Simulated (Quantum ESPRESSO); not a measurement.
# RbBr (Fm-3m): phonons by level of theory, part 4 of 4

Aim: how far do the phonons of RbBr (Fm-3m) hang on the functional and the potentials?

Quantum ESPRESSO 7.5; DFT LDA, scalar-relativistic, plane waves, PseudoDojo norm-conserving pseudopotentials.

So far, mean static dielectric tensor (ions relaxed, fixed cell): step 6 (modes with the sum rule) 4.85; step 11 (PBE PseudoDojo norm-conserving, cell volume +16.5 %, cutoff 46 …) 5.69.

The database entry behind the starting cell differs from later determinations by our own check (about 0.5 % short), so it need not match the best structure at ambient conditions.

## (15) Self-consistent run for the response, PBEsol, PseudoDojo NC

Level of this step: DFT PBEsol, scalar-relativistic, plane waves, PseudoDojo norm-conserving pseudopotentials (Quantum ESPRESSO).

Contents of scf.in:

```
 &control
    calculation='scf',
    prefix='x',
    outdir='./tmp',
    pseudo_dir='./pseudo',
    tprnfor=.true.,
    tstress=.true.,
 /
 &system
    ibrav=0,
    nat=2,
    ntyp=2,
    ecutwfc=46.0,
    occupations='fixed',
    nbnd=10,
 /
 &electrons
    conv_thr=1.0d-12,
    mixing_beta=0.7,
    electron_maxstep=100,
 /
ATOMIC_SPECIES
 Rb     85.4678  Rb.upf
 Br     79.9040  Br.upf
CELL_PARAMETERS angstrom
     0.000000000    3.421819395    3.421819395
     3.421819395    0.000000000    3.421819395
     3.421819395    3.421819395    0.000000000
ATOMIC_POSITIONS crystal
 Rb     0.000000000   0.000000000   0.000000000
 Br     0.500000000   0.500000000   0.500000000
K_POINTS automatic
 6 6 6 0 0 0
```

Started as:

```bash
$ OMP_NUM_THREADS=1 mpirun -n 4 pw.x -nk 4 -in scf.in > scf.out
```

What it wrote:

```text
[banners, grids, parts of the stress and lines that vanish by symmetry left out]
[banner, memory and clock lines left out]
Program PWSCF v.7.5

[...]
kinetic-energy cutoff     =      46.0000  Ry
     charge density cutoff     =     184.0000  Ry
     scf convergence threshold =      1.0E-12
[...]
Exchange-correlation= PBESOL
                           (   1   4  10   8   0   0   0)
[...]
48 Sym. Ops., with inversion, found
[...]
number of k points=    16
[...]
End of self-consistent calculation
[...]
highest occupied, lowest unoccupied level (ev):     1.2015    5.4254
!    total energy              =     -85.77633161 Ry
[...]
convergence has been achieved in  11 iterations
[...]
atom    1 type  1   force =     0.00000000    0.00000000    0.00000000
     atom    2 type  2   force =     0.00000000    0.00000000    0.00000000
     Total force =     0.000000     Total SCF correction =     0.000000
[...]
total   stress  (Ry/bohr**3)                   (kbar)     P=       -0.06
[...]
XML data file, charge density, pseudopotentials, collected wavefunctions
```

Wall time 7.1 s (4 MPI ranks of Intel Xeon at 2.70GHz, shared host).

Numbers from this step:

```yaml
pressure: -0.006000 GPa
```

## (16) Zone-centre response, PBEsol, PseudoDojo NC

It starts from a fresh copy of the ground state of step 15.

Contents of ph.in:

```
phonons
 &inputph
    prefix='x',
    outdir='./tmp',
    fildyn='g.dyn',
    tr2_ph=1.0d-18,
    epsil=.true.,
 /
0.000000000000 0.000000000000 0.000000000000
```

Started as:

```bash
$ OMP_NUM_THREADS=1 mpirun -n 4 ph.x -nk 4 -in ph.in > ph.out
```

What it wrote:

```text
[banners, grids, parts of the stress and lines that vanish by symmetry left out]
[banner, memory and clock lines left out]
Program PHONON v.7.5

[...]
Exchange-correlation= PBESOL
                           (   1   4  10   8   0   0   0)
[...]
kinetic-energy cut-off    =      46.0000  Ry
     charge density cut-off    =     184.0000  Ry
     convergence threshold     =      1.0E-18
[...]
Exchange-correlation= PBESOL
                           (   1   4  10   8   0   0   0)
[...]
q = (   0.0000000   0.0000000   0.0000000 )
     49 Sym.Ops. (with q -> -q+G )
     G cutoff =  389.7624  (  22899 G-vectors)     FFT grid: ( 40, 40, 40)
     number of k points=    16
[...]
Mode symmetry, O_h (m-3m)  point group:
[...]
Dielectric constant
[...]
End of electric fields calculation
          Dielectric constant in cartesian axis
          (       2.590824251      -0.000000000      -0.000000000 )
[...]
Ey  (        0.00000        1.15689       -0.00000 )
      Ez  (       -0.00000       -0.00000        1.15689 )
           atom    2  Br    Mean Z*:       -1.15834
      Ex  (       -1.15834       -0.00000       -0.00000 )
      Ey  (        0.00000       -1.15834        0.00000 )
      Ez  (       -0.00000        0.00000       -1.15834 )
          Effective charges Sum: Mean:       -0.00146
[...]
Effective charges (d Force / dE) in cartesian axis with asr applied:
           atom    1  Rb    Mean Z*:        1.15762
[...]
atom    2  Br    Mean Z*:       -1.15762
[...]
q = (    0.000000000   0.000000000   0.000000000 )
[...]
freq (    1) =      -0.229478 [THz] =      -7.654564 [cm-1]
     freq (    2) =      -0.229478 [THz] =      -7.654564 [cm-1]
     freq (    3) =      -0.229478 [THz] =      -7.654564 [cm-1]
     freq (    4) =       2.550955 [THz] =      85.090702 [cm-1]
     freq (    5) =       2.550955 [THz] =      85.090702 [cm-1]
     freq (    6) =       2.550955 [THz] =      85.090702 [cm-1]
[...]
Mode symmetry, O_h (m-3m)  point group:
     freq (   1-   3) =         -7.7  [cm-1]   --> T_1u G_15  G_4- I
     freq (   4-   6) =         85.1  [cm-1]   --> T_1u G_15  G_4- I
```

Elapsed: 57 s, on 4 MPI ranks.

This step gave:

```yaml
miss_of_the_charge_sum_rule: 0.001450 e
largest_acoustic_frequency_at_the_zone_centre_before_the_sum_rule: -7.65 cm⁻¹
highest_optical_zone_centre_mode_no_lo_to_term: 85.09 cm⁻¹
lowest_optical_zone_centre_mode: 85.09 cm⁻¹
mean_high_frequency_dielectric_constant: 2.591
largest_born_charge_in_size_third_of_the_trace: 1.158 e
```

Born charge (rows field, columns displacement), before the sum rule (e), principal values of the symmetric part by kind of site:

| atom | atoms with these values | low | middle | high | mean |
| --- | --- | --- | --- | --- | --- |
| Rb1 | 1 | 1.16 | 1.16 | 1.16 | 1.16 |
| Br2 | 1 | -1.16 | -1.16 | -1.16 | -1.16 |

In full for Rb1:

```
1.16 0.00 0.00
0.00 1.16 0.00
0.00 0.00 1.16
```

The acoustic modes at Γ come out as far as 7.7 cm⁻¹ from zero, where they should vanish, a small numerical error; the Born charges miss their sum rule by 0.0014 e, which is good.

## (17) Zone-centre analysis, PBEsol, PseudoDojo NC

Contents of dynmat.in:

```
 &input
    fildyn='g.dyn',
    asr='simple',
    fileig='dynmat.eig',
    lperm=.true.,
 /
```

Started as:

```bash
$ dynmat.x -in dynmat.in > dynmat.out
```

What it wrote:

```text
[banners, grids, parts of the stress and lines that vanish by symmetry left out]
[banner, memory and clock lines left out]
Program DYNMAT v.7.5

     Reading Dynamical Matrix from file g.dyn
     ...Force constants read
     ...epsilon and Z* read
     A direction for q was not specified:TO-LO splitting will be absent

     Polarizability (A^3 units)
     multiply by 0.653477 for Clausius-Mossotti correction
        10.144102   -0.000000   -0.000000
        -0.000000   10.144102    0.000000
[...]
IR activities are in (D/A)^2/amu units

# mode   [cm-1]    [THz]      IR
    1     -0.00   -0.0000    0.0000
    2     -0.00   -0.0000    0.0000
    3      0.00    0.0000    0.0000
    4     85.43    2.5611    0.7487
    5     85.43    2.5611    0.7487
    6     85.43    2.5611    0.7487

Electronic dielectric permittivity tensor (relative, adimensional)
[...]
... with zone-center polar mode contributions
[...]
0.000000    5.321259   -0.000000
        -0.000000   -0.000000    5.321259
```

It took 0.67 s on 1 thread.

Numbers from this step:

```yaml
highest_optical_zone_centre_mode_no_lo_to_term: 85.43 cm⁻¹
lowest_optical_zone_centre_mode: 85.43 cm⁻¹
mean_static_dielectric_constant: 5.321
```

Unit eigenvectors of the mass-weighted matrix after the sum rule; no LO-TO term. Modes at Γ, with each element's share of the kinetic energy:

| mode | frequency (cm⁻¹) | symmetry | Rb % | Br % |
| --- | --- | --- | --- | --- |
| 1 | 0.0 | acoustic | 52 | 48 |
| 2 | 0.0 | acoustic | 52 | 48 |
| 3 | 0.0 | acoustic | 52 | 48 |
| 4 | 85.4 | T1u | 48 | 52 |
| 5 | 85.4 | T1u | 48 | 52 |
| 6 | 85.4 | T1u | 48 | 52 |

With PBEsol and PseudoDojo NC the highest optical mode lies at 85 cm⁻¹, -14.2 % from the first level, in a cell 8.2 % larger.

## (18) Check by a frozen phonon, PBEsol, PseudoDojo NC

The atoms are moved along one mode, by 0.015 Å at most in any Cartesian component, and the restoring forces give its frequency without the response code: a check of the response kernel of this functional.

Contents of frozen.in:

```
 &control
    calculation='scf',
    prefix='x',
    outdir='./tmp',
    pseudo_dir='./pseudo',
    tprnfor=.true.,
 /
 &system
    ibrav=0,
    nat=2,
    ntyp=2,
    ecutwfc=46.0,
    occupations='fixed',
    nbnd=10,
 /
 &electrons
    conv_thr=1.0d-11,
    mixing_beta=0.7,
    electron_maxstep=100,
 /
ATOMIC_SPECIES
 Rb     85.4678  Rb.upf
 Br     79.9040  Br.upf
CELL_PARAMETERS angstrom
     0.000000000    3.421819395    3.421819395
     3.421819395    0.000000000    3.421819395
     3.421819395    3.421819395    0.000000000
ATOMIC_POSITIONS crystal
 Rb     0.002049113  -0.002049113  -0.002049113
 Br     0.497808184   0.502191816   0.502191816
K_POINTS automatic
 6 6 6 0 0 0
```

Started as:

```bash
$ OMP_NUM_THREADS=1 mpirun -n 4 pw.x -nk 4 -in frozen.in > frozen.out
```

What it wrote:

```text
[banners, grids, parts of the stress and lines that vanish by symmetry left out]
[banner, memory and clock lines left out]
Program PWSCF v.7.5

[...]
kinetic-energy cutoff     =      46.0000  Ry
     charge density cutoff     =     184.0000  Ry
     scf convergence threshold =      1.0E-11
[...]
Exchange-correlation= PBESOL
                           (   1   4  10   8   0   0   0)
[...]
8 Sym. Ops. (no inversion) found
[...]
number of k points=    30
[...]
End of self-consistent calculation
[...]
highest occupied, lowest unoccupied level (ev):     1.2013    5.4254
!    total energy              =     -85.77629726 Ry
[...]
convergence has been achieved in  10 iterations
[...]
atom    1 type  1   force =     0.00125398   -0.00000000    0.00000000
     atom    2 type  2   force =    -0.00125398    0.00000000   -0.00000000
     Total force =     0.001773     Total SCF correction =     0.000000

     XML data file, charge density, pseudopotentials, collected wavefunctions
```

Run time: 5.7 s. Hardware: 4 MPI ranks.

This step gave:

* frequency from the forces: 85.5 cm⁻¹
* frequency from linear response: 85.4 cm⁻¹

The forces give 85.5 cm⁻¹ against 85.4 cm⁻¹ from linear response after the sum rule and 85.1 cm⁻¹ before it.

## (19) Modes along a direction of q (0 0 1)

Contents of dynmat.in:

```
 &input
    fildyn='g.dyn',
    asr='simple',
    fileig='dynmat.eig',
    q(1)=0.0,
    q(2)=0.0,
    q(3)=1.0,
 /
```

Started as:

```bash
$ dynmat.x -in dynmat.in > dynmat.out
```

What it wrote:

```text
[banner, memory and clock lines left out]
Program DYNMAT v.7.5

     Reading Dynamical Matrix from file g.dyn
     ...Force constants read
     ...epsilon and Z* read

     Polarizability (A^3 units)
     multiply by 0.653477 for Clausius-Mossotti correction
        10.144102   -0.000000   -0.000000
        -0.000000   10.144102    0.000000
        -0.000000   -0.000000   10.144102

     IR activities are in (D/A)^2/amu units

# mode   [cm-1]    [THz]      IR
    1     -0.00   -0.0000    0.0000
    2      0.00    0.0000    0.0000
    3      0.00    0.0000    0.0000
    4     85.43    2.5611    0.7487
    5     85.43    2.5611    0.7487
    6    122.43    3.6704    0.7487
```

The job ended after 0.71 s (1 thread).

Numbers from this step:

* highest mode moved by the LO-TO term: 122.4 cm⁻¹

Zone-centre frequencies as printed; negative means imaginary. Modes:

| mode | frequency (cm⁻¹) |
| --- | --- |
| 1 | 0 |
| 2 | 0 |
| 3 | 0 |
| 4 | 85.43 |
| 5 | 85.43 |
| 6 | 122.4 |

The field moves one mode, from 85 to 122 cm⁻¹; the others stay.

## (20) The ladder

Simple sum rule. Levels:

| functional | potentials | ecutwfc (Ry) | k mesh | volume (Å³/atom) | pressure (GPa) | gap (eV) | optical mode 1 (cm⁻¹) | optical mode 2 (cm⁻¹) | optical mode 3 (cm⁻¹) | mean ε∞ | CPU time (s) |
| --- | --- | --- | --- | --- | --- | --- | --- | --- | --- | --- | --- |
| LDA | PseudoDojo norm-conserving | 44 | 6x6x6 | 37.04 | -0.04 | 4.159 | 99.53 | 99.53 | 99.53 | 2.735 | 246.2 |
| PBE | PseudoDojo norm-conserving | 46 | 6x6x6 | 43.15 | -0.02 | 4.194 | 76.21 | 76.21 | 76.21 | 2.463 | 338.2 |
| PBEsol | PseudoDojo norm-conserving | 46 | 6x6x6 | 40.07 | -0.01 | 4.224 | 85.43 | 85.43 | 85.43 | 2.591 | 254.6 |

## (21) Summary of results

```yaml
space_group_after_relaxation: Fm-3m
volume_per_atom: 37.0 Å³
gap_on_the_k_mesh: 4.16 eV
highest_optical_zone_centre_mode_no_lo_to_term: 99.5 cm⁻¹
highest_mode_moved_by_the_lo_to_term: 132.6 cm⁻¹
mean_high_frequency_dielectric_constant: 2.73
largest_born_charge_in_size_third_of_the_trace: 1.14 e
mean_static_dielectric_constant: 4.85
imaginary_optical_modes_at_the_zone_centre_first_level_no_q_mesh_in_this_session: none
highest_listed_optical_mode_lda_with_pseudodojo_nc: 99.53 cm⁻¹
highest_listed_optical_mode_pbe_with_pseudodojo_nc: 76.21 cm⁻¹
highest_listed_optical_mode_pbesol_with_pseudodojo_nc: 85.43 cm⁻¹
```

Counted from their means, the levels span 15.2 % in volume and 26.8 % in the highest listed mode. Levels with a larger cell give a softer mode. ε∞ runs from 2.463 to 2.735 over the levels. At the LDA level the optical modes of RbBr (Fm-3m) at the zone centre (no LO-TO term) lie at 100 cm⁻¹. Along the directions run, the highest mode that the macroscopic field moves lies at 133 cm⁻¹. Lattice motion raises the mean dielectric constant from 2.735 to 4.855. The Born charge of Br is -1.143 e against a formal charge of -1, somewhat above it. The Lyddane-Sachs-Teller relation holds: (ωLO/ωTO)² is 1.77 and ε₀/ε∞ is 1.78. These are harmonic frequencies at zero temperature: anharmonic shifts and linewidths and thermal expansion are left out.

[Host names and launcher messages were left out of these logs when they were recorded.]

[Logs are printed without paths, hosts, clocks, repeated set-up lines and the standing remarks that a program may print on its own settings, such as how far it seeks lower states.]

[Hosts, paths, dates, database ids (printed as entryN), source tags and the programs' standing remarks are cut or masked in the printed files.]
